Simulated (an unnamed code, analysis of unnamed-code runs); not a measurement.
# Li6Br3N (P2_1/c), nudged elastic band: V_Li hop (2.7 Å) (q = 0), part 2 of 4

Aim: the barrier of one jump in Li6Br3N (P2_1/c) at charge 0: V_Li hop (2.7 Å). The model is a cell of 40 host atoms with 1 Li taken out; Li is the atom that moves.

unnamed code; plane-wave PAW DFT, PBEsol; nudged elastic band between two relaxed defect structures.

So far: Set-up; Relaxation of the start point, charge 0.

## 2. Relaxation of the start point, charge 0 (continued)

Level of this step: plane-wave PAW DFT, PBEsol; relaxation of all atoms of a defect supercell (unnamed code).

Step by step:

| step | energy less that of the first step (eV) | largest force component (eV/Å) |
| --- | --- | --- |
| 1 | 0.0000 | 0.8572 |
| 2 | -0.2160 | 0.3741 |
| 3 | -0.3175 | 0.0925 |
| 4 | -0.3238 | 0.0180 |
| 5 | -0.3247 | 0.0107 |

The atoms that moved most (Å, from the sites as typed, ahead of the random displacement, the mean shift of all atoms taken out):

| atom | dx | dy | dz | length |
| --- | --- | --- | --- | --- |
| Li22 | 0.172 | 0.074 | 0.029 | 0.190 |
| Li14 | 0.031 | 0.120 | -0.104 | 0.162 |
| Li8 | -0.086 | -0.077 | -0.090 | 0.146 |
| Li1 | 0.036 | 0.113 | 0.050 | 0.129 |
| Li16 | 0.096 | -0.008 | -0.077 | 0.124 |
| Br24 | -0.063 | -0.085 | 0.044 | 0.115 |
| Li10 | 0.019 | -0.025 | 0.110 | 0.115 |
| Li9 | -0.076 | 0.079 | -0.029 | 0.113 |

Final coordinates:

```xyz
39
Lattice="6.1667 6.2999 -0.0116 -6.1667 6.2999 0.0116 -6.1277 0.0000 8.8814" Properties=species:S:1:pos:R:3 pbc="T T T"
Li   -2.4363    2.8177    6.2652
Li   -2.4971    9.0193    6.2096
Li  -10.7020    5.2683    8.5721
Li   -4.5514    5.2579    8.6237
Li   -1.6138    7.2749    0.3096
Li    4.5890    7.3028    0.2542
Li   -1.4870   10.4699    4.1581
Li   -4.7342    2.0436    4.6212
Li   -4.7239    8.4992    4.6826
Li   -0.9648    4.7667    0.7864
Li   -0.9429   11.0582    0.6262
Li   -6.7378    5.8216    7.1613
Li   -0.5503    5.8536    7.0400
Li   -4.0168    4.7722    5.0128
Li   -4.0631   11.0046    5.0713
Li   -3.5571    3.5810    2.6000
Li   -3.6822    9.8867    2.6710
Li   -5.5709    6.7404    1.7441
Li    0.5908    6.7056    1.8325
Li   -5.1516    1.4950    8.1636
Li   -5.1847    7.7935    8.2616
Li   -1.9058    1.7157    3.8038
Li   -2.1155    7.9014    3.8272
Br   -0.0837    2.9243    2.3464
Br    0.0522    9.3274    2.3206
Br   -6.0422    3.2891    6.5342
Br   -6.1143    9.5557    6.6473
Br   -9.2399    6.5076    6.7293
Br   -3.0841    6.4103    6.7524
Br   -3.0929    6.1199    2.2083
Br    3.1515    6.2156    2.1884
Br   -3.0421    3.1684   -0.0299
Br    3.0812    3.1431    0.0628
Br   -6.1436    6.2901    4.4986
Br    0.0218    6.2852    4.4271
N    -3.1442    3.0995    4.4607
N    -3.0821    9.4583    4.4404
N     0.0067   -0.0141   -0.0410
N    -0.0130    6.2645    0.0561
```

Neighbours of Li16 at the end:

| atom | distance (Å) |
| --- | --- |
| N36 | 1.966 |
| Br30 | 2.611 |
| Br25 | 2.630 |
| Br32 | 2.711 |
| Li14 | 2.730 |
| Li22 | 2.767 |
| Li8 | 2.799 |
| Li10 | 3.379 |

Numbers from this step:

```yaml
free_energy: -39062.2063 eV
total_moment: 1 μB
integral_of_the_absolute_spin_density: 1.093 μB
spin_contamination: 0.004409
largest_move_from_the_ideal_geometry_of_this_structure_a_common_shift_of_the_far_atoms_taken_out: 0.2007 Å
```

The relaxation gained 0.325 eV and ended with a largest force component of 0.011 eV/Å.

## 3. Relaxation of the end point, charge 0

The end point is relaxed in the same cell and settings, so that the two energies compare.

Input file q0_M1.end/input.yaml:

```yaml
crystal:
  lattice:
    - [6.16672471, 6.29991558, -0.01161901]
    - [-6.16672471, 6.29991558, 0.01161901]
    - [-6.12768378, 0.0, 8.88140991]
  atoms:
    - { symbol: Li, position: [0.36196013, 0.06790239, 0.69955842] }
    - { symbol: Li, position: [0.86196013, 0.56790239, 0.69955842] }
    - { symbol: Li, position: [0.03235465, 0.80470051, 0.9704135] }
    - { symbol: Li, position: [0.53235465, 0.30470051, 0.9704135] }
    - { symbol: Li, position: [0.46764535, 0.69529949, 0.0295865] }
    - { symbol: Li, position: [0.96764535, 0.19529949, 0.0295865] }
    - { symbol: Li, position: [0.94529949, 0.71764535, 0.4704135] }
    - { symbol: Li, position: [0.05470051, 0.28235465, 0.5295865] }
    - { symbol: Li, position: [0.55470051, 0.78235465, 0.5295865] }
    - { symbol: Li, position: [0.3381532, 0.42291461, 0.07542085] }
    - { symbol: Li, position: [0.8381532, 0.92291461, 0.07542085] }
    - { symbol: Li, position: [0.31790239, 0.61196013, 0.80044158] }
    - { symbol: Li, position: [0.81790239, 0.11196013, 0.80044158] }
    - { symbol: Li, position: [0.32708539, 0.4118468, 0.57542085] }
    - { symbol: Li, position: [0.82708539, 0.9118468, 0.57542085] }
    - { symbol: Li, position: [0.442074, 0.226864, 0.464505] }
    - { symbol: Li, position: [0.63803987, 0.93209761, 0.30044158] }
    - { symbol: Li, position: [0.18209761, 0.88803987, 0.19955842] }
    - { symbol: Li, position: [0.68209761, 0.38803987, 0.19955842] }
    - { symbol: Li, position: [0.1618468, 0.07708539, 0.92457915] }
    - { symbol: Li, position: [0.6618468, 0.57708539, 0.92457915] }
    - { symbol: Li, position: [0.17291461, 0.0881532, 0.42457915] }
    - { symbol: Li, position: [0.67291461, 0.5881532, 0.42457915] }
    - { symbol: Br, position: [0.36605329, 0.11218162, 0.25895602] }
    - { symbol: Br, position: [0.86605329, 0.61218162, 0.25895602] }
    - { symbol: Br, position: [0.13394671, 0.38781838, 0.74104398] }
    - { symbol: Br, position: [0.63394671, 0.88781838, 0.74104398] }
    - { symbol: Br, position: [0.13781838, 0.88394671, 0.75895602] }
    - { symbol: Br, position: [0.63781838, 0.38394671, 0.75895602] }
    - { symbol: Br, position: [0.36218162, 0.61605329, 0.24104398] }
    - { symbol: Br, position: [0.86218162, 0.11605329, 0.24104398] }
    - { symbol: Br, position: [0.0, 0.5, 0.0] }
    - { symbol: Br, position: [0.5, 0.0, 0.0] }
    - { symbol: Br, position: [0.25, 0.75, 0.5] }
    - { symbol: Br, position: [0.75, 0.25, 0.5] }
    - { symbol: "N", position: [0.25, 0.25, 0.5] }
    - { symbol: "N", position: [0.75, 0.75, 0.5] }
    - { symbol: "N", position: [0.0, 0.0, 0.0] }
    - { symbol: "N", position: [0.5, 0.5, 0.0] }
basis:
  ecutwfc: 420
  xc_grid: 2
hamiltonian:
  xc: pbesol
kpoints:
  mp_grid: { grid: [1, 1, 1], shift: [0.25, 0.25, 0.25] }
magnetization:
  spin_polarized: true
  initial_magnetization: 1
  spin_locking: { lock_magnetization: hard }
scf:
  occupations: { method: fixed }
  max_iter: 60
output:
  forces: true
relax:
  f_tol: 0.015
  max_steps: 70
  random_displacement: { amplitude: 0.03, seed: 750 }
```

On the command line:

```console
> dft run input.yaml --threads 4 --pin off --max-ram 7536MiB --backend cpu --events-out ev --progress --plain --runs-dir out
```

Numbers of over 12 decimals in the logs are rounded to 6 here.

The program printed:

```text
[...]
Crystal: 39 atoms, lattice volume = 689.186 Å³
Basis set: ecut = 420 eV, 13477 PW (Γ), exchange–correlation on 120×120×150 points (8 copies of the dense FFT grid, shifted against one another)
Bands: 126, of which v1, the nominal top of the filled ones, is band 87 counted from 1 (86 counted from 0)
Symmetry: 1 space group operations
k-points: 1
[...]
Starting moments: Σ|m| = 1 μB on 39 of 39 sites
[...]
SCF iter   1: F=—  HF=-39093.812355 eV  |F-HF|=—  |Δ(HF+E_count)|=         —  Δρ=4.10e-2 (↑3.80e-2 ↓4.10e-2)  dr2=1.03e2  dr2_m=1.14e-1  M=1.000 μB ∫|m|=1.018 μB  β_m=0.30  ethr=3.10e-3  ⟨swp⟩=6.0  Hψ=822  notcnv=0  defer=72
[...]
- { symbol: Li, position: [0.178234, 0.087027, 0.420200] }
    - { symbol: Li, position: [0.673675, 0.596140, 0.416224] }
    - { symbol: Br, position: [0.360826, 0.114299, 0.260343] }
    - { symbol: Br, position: [0.869893, 0.601110, 0.270385] }
    - { symbol: Br, position: [0.138419, 0.384913, 0.733443] }
    - { symbol: Br, position: [0.621961, 0.891264, 0.740174] }
    - { symbol: Br, position: [0.148243, 0.890658, 0.760908] }
    - { symbol: Br, position: [0.620509, 0.375591, 0.748821] }
    - { symbol: Br, position: [0.364294, 0.591832, 0.259825] }
    - { symbol: Br, position: [0.867056, 0.120109, 0.242595] }
    - { symbol: Br, position: [-0.010136, 0.505458, -0.022468] }
    - { symbol: Br, position: [0.504246, -0.007761, 0.015602] }
    - { symbol: Br, position: [0.247265, 0.756910, 0.498586] }
    - { symbol: Br, position: [0.755990, 0.237869, 0.505433] }
    - { symbol: N, position: [0.257291, 0.244190, 0.506360] }
    - { symbol: N, position: [0.751619, 0.748705, 0.504493] }
    - { symbol: N, position: [0.002734, -0.006858, 0.004806] }
    - { symbol: N, position: [0.497195, 0.498934, 0.001076] }
[key lines of the parts left out:]
SCF converged after 2 iterations
Magnetization: 1.0000 μB (87.0000 up, 86.0000 down)
Free energy (F): -39062.229288 eV
Fermi energy:    3.133266 (↑ 3.124637, ↓ 3.133266) eV
```

Elapsed: 45 s, on 4 threads of Arm Neoverse V2, shared host; peak memory 1.1 GiB.

Step by step:

| step | energy less that of the first step (eV) | largest force component (eV/Å) |
| --- | --- | --- |
| 1 | 0.0000 | 0.9330 |
| 2 | -0.3062 | 0.2900 |
| 3 | -0.3615 | 0.1232 |
| 4 | -0.3968 | 0.0478 |
| 5 | -0.4003 | 0.0648 |
| 6 | -0.4034 | 0.0125 |
| 7 | -0.4034 | 0.0125 |

The atoms that moved most (Å, from the sites as typed, ahead of the random displacement, the mean shift of all atoms taken out):

| atom | dx | dy | dz | length |
| --- | --- | --- | --- | --- |
| Li14 | -0.031 | 0.150 | -0.386 | 0.415 |
| Li1 | -0.133 | 0.170 | 0.130 | 0.252 |
| Li8 | -0.069 | 0.064 | -0.227 | 0.246 |
| Br30 | 0.046 | -0.136 | 0.161 | 0.216 |
| Br32 | 0.040 | -0.026 | -0.205 | 0.210 |
| Br29 | 0.006 | -0.158 | -0.095 | 0.185 |
| Li16 | 0.000 | 0.097 | -0.119 | 0.153 |
| Li17 | -0.045 | 0.114 | 0.079 | 0.145 |

Neighbours of Li16 at the end:

| atom | distance (Å) |
| --- | --- |
| N36 | 1.954 |
| Br35 | 2.579 |
| Br24 | 2.589 |
| Li22 | 2.697 |
| Li14 | 2.706 |
| Br30 | 2.831 |
| Li1 | 2.948 |
| Br27 | 3.147 |

Read from the output:

| Quantity | Value |
| --- | --- |
| free energy | -39062.2293 eV |
| total moment | 1 μB |
| integral of the absolute spin density | 1.084 μB |
| spin contamination | 0.003989 |
| largest move from the ideal geometry of this structure, a common shift of the far atoms taken out | 0.4439 Å |

The relaxation gained 0.403 eV and ended with a largest force component of 0.012 eV/Å. The end lies 0.023 eV below the start.

[end of part 2 of 4]

[Logs are printed without paths, hosts, clocks, repeated set-up lines and the standing remarks that a program may print on its own settings, such as how far it seeks lower states.]

[Hosts, paths, dates, database ids (printed as entryN), source tags and the programs' standing remarks are cut or masked in the printed files.]
